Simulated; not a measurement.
# Ti_i (4-fold void) in TiO2 (I4_1/amd), charge +4

Wanted: the geometry of Ti_i (4-fold void) at charge +4 in TiO2 (I4_1/amd), and the states that it brings. We take a cell of 96 host atoms with 1 Ti put in.

Main program and level: unnamed code; plane-wave PAW DFT, r2SCAN; relaxation and single points of a defect supercell at fixed charge in a uniform background.

## (1) Starting point

The cell holds 97 atoms: 33 Ti and 64 O. Cell: a = 10.684 Å, b = 10.684 Å, c = 9.593 Å, α = 90.0°, β = 90.0°, γ = 90.0°. It derives from TiO2 (space group I4_1/amd). Nearest the centre at fractional (0.525, 0.475, 0.410): Ti97 at 0.00 Å, O85 at 1.98 Å, O66 at 1.98 Å, O81 at 1.98 Å, O12 at 1.98 Å, Ti77 at 2.46 Å, Ti8 at 2.46 Å, Ti75 at 2.57 Å. The cell carries charge +4.

Known beforehand: the electronic dielectric constant, (6.86, 6.86, 6.30), and the static one, (65.68, 65.68, 30.22), computed on the host (DFPT, PBEsol, on the r2SCAN cell), and a cell off the functional's own equilibrium shifts the ionic part.

The cell's shortest repeat is 9.6 Å.

## (2) Relaxation, r2SCAN

Each atom starts 0.05 Å or so off its site in a random direction: a symmetric start keeps its symmetry, and would miss off-centre moves and Jahn–Teller distortions. Forces are taken at one point at (¼, ¼, ¼). The cell holds 4 electrons fewer than the neutral one, with a uniform background that keeps it neutral on the whole.

The input, qp4.relax/input.yaml:

```yaml
crystal:
  lattice:
    - [3.77722781, 3.77722781, 0.0]
    - [-3.77722781, 3.77722781, 0.0]
    - [0.0, 0.0, 9.59309384]
  atoms:
    - { symbol: Ti, position: [0.0, 0.0, 0.0] }
    - { symbol: Ti, position: [0.0, 0.5, 0.5] }
    - { symbol: Ti, position: [0.5, 0.0, 0.5] }
    - { symbol: Ti, position: [0.5, 0.5, 0.0] }
    - { symbol: Ti, position: [0.25, 0.25, 0.25] }
    - { symbol: Ti, position: [0.25, 0.75, 0.75] }
    - { symbol: Ti, position: [0.75, 0.25, 0.75] }
    - { symbol: Ti, position: [0.75, 0.75, 0.25] }
    - { symbol: O, position: [0.25, 0.25, 0.45716038] }
    - { symbol: O, position: [0.25, 0.75, 0.95716038] }
    - { symbol: O, position: [0.75, 0.25, 0.95716038] }
    - { symbol: O, position: [0.75, 0.75, 0.45716038] }
    - { symbol: O, position: [0.0, 0.0, 0.20716038] }
    - { symbol: O, position: [0.0, 0.5, 0.70716038] }
    - { symbol: O, position: [0.5, 0.0, 0.70716038] }
    - { symbol: O, position: [0.5, 0.5, 0.20716038] }
    - { symbol: O, position: [0.25, 0.25, 0.04283962] }
    - { symbol: O, position: [0.25, 0.75, 0.54283962] }
    - { symbol: O, position: [0.75, 0.25, 0.54283962] }
    - { symbol: O, position: [0.75, 0.75, 0.04283962] }
    - { symbol: O, position: [0.0, 0.0, 0.79283962] }
    - { symbol: O, position: [0.0, 0.5, 0.29283962] }
    - { symbol: O, position: [0.5, 0.0, 0.29283962] }
    - { symbol: O, position: [0.5, 0.5, 0.79283962] }
  supercell: [2, 2, 1]
  defects:
    - { interstitial: { symbol: Ti, position: [0.525047, 0.474953, 0.409533] } }
total_charge: 4
basis:
  ecutwfc: 500
  xc_grid: 2
hamiltonian:
  xc: r2scan
  pseudopotentials: { kind: paw, paw: { folder: soft_1 } }
kpoints:
  mp_grid: { grid: [1, 1, 1], shift: [0.25, 0.25, 0.25] }
scf:
  occupations: { method: fixed }
  max_iter: 80
output:
  forces: true
  charged_corrections: { epsilon: [6.86, 6.86, 6.3], static_epsilon: [65.68, 65.68, 30.22] }
relax:
  f_tol: 0.02
  max_steps: 80
  random_displacement: { amplitude: 0.05, seed: 8093 }
checkpoint:
  write: "../qp4.relax.run"
  compress: false
  write_wavefunctions: true
  write_every: 100000
```

On the command line:

```sh
$ dft run input.yaml --threads 32 --pin off --max-ram 56524MiB --backend cuda --events-out ev --progress --plain --runs-dir out --max-vram 78GiB
```

What it wrote:

```text
Engine: dft, aarch64-unknown-linux-gnu
[...]
Pseudopotential: Ti, paw, valence charge 12, recommended cutoff 500 eV (meta_gga), soft_1/Ti.paw
Pseudopotential: O, paw, valence charge 6, recommended cutoff 500 eV (meta_gga), soft_1/O.paw
Functional definition: r2SCAN
[...]
Crystal: 97 atoms, lattice volume = 1094.952 Å³
Basis set: ecut = 500 eV, 27819 PW (Γ), exchange–correlation on 160×160×144 points (8 copies of the dense FFT grid, shifted against one another)
Bands: 485, of which v1, the nominal top of the filled ones, is band 388 counted from 1 (387 counted from 0)
[...]
k-points: 1
[...]
Functional: x = r2scan, c = r2scan; τ floored in thin density (d = 2e-4 eV/Å³)
[...]
SCF iter   2: F=—  HF=-119245.776369 eV  |F-HF|=—  |Δ(HF+E_count)|=    1.85e1  Δρ=7.96e-2  dr2=1.12e2  dr2_τ=1.00e1  ethr=3.10e-3  ⟨swp⟩=3.0  Hψ=1236  notcnv=0  defer=94
[...]
SCF 1 converged in 27 iterations: F = -119217.911598 eV  dr2 = 4.56e-8
[...]
relax step   1: F+E_penalty+E_count = -119217.91159751 eV  Δ(F+E_penalty+E_count) = +0.000e0 eV  max|allowed force component| = 7.415e0 eV/Å  Δτ_max = 0.0000 Å  (27 SCF iters, dr2 threshold 1.00e-5 eV [...]
[...]
SCF iter   2: F=—  HF=-119225.268052 eV  |F-HF|=—  |Δ(HF+E_count)|=    2.17e0  Δρ=7.40e-3  dr2=3.98e-1  dr2_τ=6.63e-2  ethr=3.22e-4  ⟨swp⟩=3.0  Hψ=1308  notcnv=0  defer=95
[...]
SCF iter   8: F=-119225.248011 eV  HF=-119225.248015 eV  |F-HF|=4.29e-6  |Δ(HF+E_count)|=   1.07e-5  Δρ=3.95e-5  dr2=1.92e-5  dr2_τ=1.71e-6  ethr=1.29e-8  ⟨swp⟩=2.0  Hψ=1622  notcnv=0
SCF 2 converged in 8 iterations: F = -119225.248011 eV  dr2 = 1.92e-5
[...]
relax step   8: F+E_penalty+E_count = -119228.33796312 eV  Δ(F+E_penalty+E_count) = -3.717e-3 eV  max|allowed force component| = 1.561e-2 eV/Å  Δτ_max = 0.0111 Å  (8 SCF iters, accepted)
[...]
SCF converged after 2 iterations
[...]
```

It took 9.9 s on 1 × NVIDIA GB200 with 32 threads of Arm Neoverse V2, shared host; peak memory 2.1 GiB.

The steps of the relaxation:

```
step  energy less that of the first step (eV)  largest force component (eV/Å)
   1                                   0.0000                          7.4154
   2                                  -7.3364                          3.5320
   3                                  -9.0700                          1.9977
   4                                  -9.9981                          0.6095
   5                                 -10.3598                          0.3047
   6                                 -10.3945                          0.2919
   7                                 -10.4226                          0.0644
   8                                 -10.4264                          0.0156
```

The atoms that moved most (Å, from the sites as typed, ahead of the random displacement, the mean shift of all atoms taken out):

```
atom      dx      dy      dz  length
Ti97  -0.374   0.000   0.438   0.576
 O85   0.003   0.000   0.548   0.548
Ti75   0.154   0.169   0.001   0.229
Ti50   0.155  -0.169   0.001   0.229
Ti74  -0.146   0.169   0.000   0.223
Ti27  -0.146  -0.168   0.000   0.223
 O43   0.175   0.000  -0.109   0.206
 O66  -0.167   0.000  -0.108   0.199
```

The largest force component ends at 0.0156 eV/Å, within the tolerance of 0.02 eV/Å. The energy fell by 10.43 eV, counted from the randomly displaced start.

Neighbours of Ti97 at the end:

```
atom  distance (Å)
 O85         1.832
 O66         1.867
 O43         1.868
 O12         1.903
 O81         1.903
Ti77         2.875
 Ti8         2.875
Ti27         2.928
Ti50         2.928
Ti75         2.928
Ti74         2.928
```

## (3) Single point

Defect states can disperse in a cell of this size, so the energy is taken again at a 2×2×2 shifted mesh, on the relaxed structure. This run also reports how far each state near the gap is spread.

The sampling is now a 2×2×2 shifted mesh.

The input, qp4.point/input.yaml:

```yaml
crystal:
  checkpoint: "../qp4.relax.run"
  host: checkpoint
total_charge: 4
basis:
  ecutwfc: 500
  xc_grid: 2
hamiltonian:
  xc: r2scan
  pseudopotentials: { kind: paw, paw: { folder: soft_1 } }
kpoints:
  mp_grid: { grid: [2, 2, 2], shift: [0.5, 0.5, 0.5] }
scf:
  occupations: { method: fermi_dirac, width: 0.01 }
  max_iter: 80
output:
  forces: true
  eigenvalues: true
  charged_corrections:
    epsilon: [6.86, 6.86, 6.3]
    static_epsilon: [65.68, 65.68, 30.22]
    defect_position: [0.525047, 0.474953, 0.409533]
  eigenstates: { localisation: true }
  populations: true
checkpoint:
  read: "../qp4.relax.run"
  write: "../qp4.point.run"
  compress: false
  write_wavefunctions: false
  write_every: 100000
```

What it wrote:

```text
crystal.checkpoint: the structure is that of <dir>, a `relax` run, at its step 8: its result, under r2scan at a charge of 4 e; 97 atoms read, 0 with a starting moment; crystal.structure_sha256 for thi [...]
[...]
Crystal: 97 atoms, lattice volume = 1094.952 Å³
Basis set: ecut = 500 eV, 27819 PW (Γ), exchange–correlation on 160×160×144 points (8 copies of the dense FFT grid, shifted against one another)
Bands: 485, of which v1, the nominal top of the filled ones, is band 388 counted from 1 (387 counted from 0)
[...]
SCF iter   2: F=—  HF=-119228.341922 eV  |F-HF|=—  |Δ(HF+E_count)|=   3.07e-5  Δρ=6.05e-5  dr2=1.88e-5  dr2_τ=5.78e-6  ethr=2.66e-8  ⟨swp⟩=2.0  Hψ=2833  notcnv=0
[...]
SCF iter   5: F=—  HF=-119228.347017 eV  |F-HF|=—  |Δ(HF+E_count)|=   4.91e-8  Δρ=3.63e-6  dr2=1.30e-7  dr2_τ=1.18e-8  ethr=1.10e-10  ⟨swp⟩=2.0  Hψ=2955  notcnv=0
SCF iter   6: F=-119228.347017 eV  HF=-119228.347017 eV  |F-HF|=6.71e-9  |Δ(HF+E_count)|=   2.60e-8  Δρ=1.40e-6  dr2=2.47e-8  dr2_τ=1.93e-9  ethr=1.29e-11  ⟨swp⟩=4.0  Hψ=5064  notcnv=0
SCF 1 converged in 6 iterations: F = -119228.347017 eV  dr2 = 2.47e-8
[...]
SCF converged after 6 iterations
Free energy (F): -119228.347017 eV
[...]
--- Löwdin populations: 97 sites ---
[...]
spilling = 0.003152 (of n_electrons = 776.000000)
[...]
```

The job ended after 5.2 s (1 × NVIDIA GB200 with 32 threads; peak memory 2.8 GiB; 45 s of CPU time).

Under r2SCAN at a 2×2×2 shifted mesh the largest force component on this structure is 0.02 eV/Å.

From eigenstates.tsv, first k-point; energies on the run's zero. The participation number counts the atoms that a state is spread over, of 97; bands count from 0.

```
spin  band  energy (eV)  occupation  participation  largest share on  share
both   382        6.760        2.00           45.2               O92   0.05
both   383        6.793        2.00           29.4               O13   0.08
both   384        6.811        2.00           35.3               O37   0.07
both   385        6.850        2.00           33.1               O45   0.06
both   386        6.933        2.00           23.8               O63   0.07
both   387        6.993        2.00           27.4               O85   0.07
both   388        9.962        0.00           36.6               Ti4   0.05
both   389       10.061        0.00           36.7              Ti26   0.05
both   390       10.250        0.00           11.7               Ti8   0.17
both   391       10.277        0.00           41.1               Ti4   0.05
both   392       10.365        0.00           23.0              Ti97   0.10
```

Under r2SCAN at the first k-point of a 2×2×2 shifted mesh, the highest filled state is spread over 27 of 97 atoms, and the lowest empty one, 2.97 eV above it, is spread over 37 of 97 atoms.

From the caveats of place-levels on the r2SCAN run of this state at a 2×2×2 shifted mesh, each cut to its opening words:

- charge +4: it parts from the run at its places by a charge that spreads by about 4.3 Å along one vector (1.7 Å or more is wide), by its potential at epsilon [6.86, 6.86, [...]
- charge +4: its displacements don't fall off away from the defect: farther atoms stand 0.028 Å off the host's places

## (4) Results

| Property | Result |
| --- | --- |
| charge | +4 |
| total moment | none, the run has no spin polarisation |
| energy gained in the first finished relaxation of this state as set up | 10.43 eV, from the start as set up |
| largest displacement from the places given at the start | 0.58 Å |
| neighbours of Ti97 | O 1.83, O 1.87, O 1.87, O 1.90, O 1.90, Ti 2.87, Ti 2.88, Ti 2.93, Ti 2.93, Ti 2.93, Ti 2.93 Å |
| highest filled state at the first k-point | spread over 27 of 97 atoms |
| lowest empty state at the first k-point | 2.97 eV above it, spread over 37 of 97 atoms |

What this shows: At charge +4 the cell relaxes by 10.43 eV from its start (a figure that depends in part on that start) in its first finished relaxation; after the last one (r2SCAN) atoms stand up to 0.58 Å from the places given at the start; at the first k-point the highest filled state is spread over 27 of 97 atoms and the lowest empty one lies 2.97 eV above it. place-levels (r2SCAN) holds charge +4 at 0 μB, and puts (+4/+3) at 2.82 eV (no change of the lowest state) above the valence top, with a gap of 2.54 eV. The energy fell by 10.426 eV from the randomly displaced start; against the sites as typed, Ti97 ends farthest off, by 0.58 Å, once the mean shift is taken out. Against a neutral run at the same places, place-levels reads the difference in charge as wide (4.31 Å where it is widest against the cell, wide from 1.66 Å); the carrier so read can be that of either run. Limits: r2SCAN makes the gap too small and tends to spread out bound carriers.

[Logs are printed without paths, hosts, clocks, repeated set-up lines and the standing remarks that a program may print on its own settings, such as how far it seeks lower states.]

[Hosts, paths, dates, database ids (printed as entryN), source tags and the programs' standing remarks are cut or masked in the printed files.]

[A defect's name tells the site on which it was built; relaxed atoms can leave that site.]

[For some hosts the program warned that the k-mesh of the response run may be too coarse for force constants and the static dielectric constant; such warnings are not shown here.]
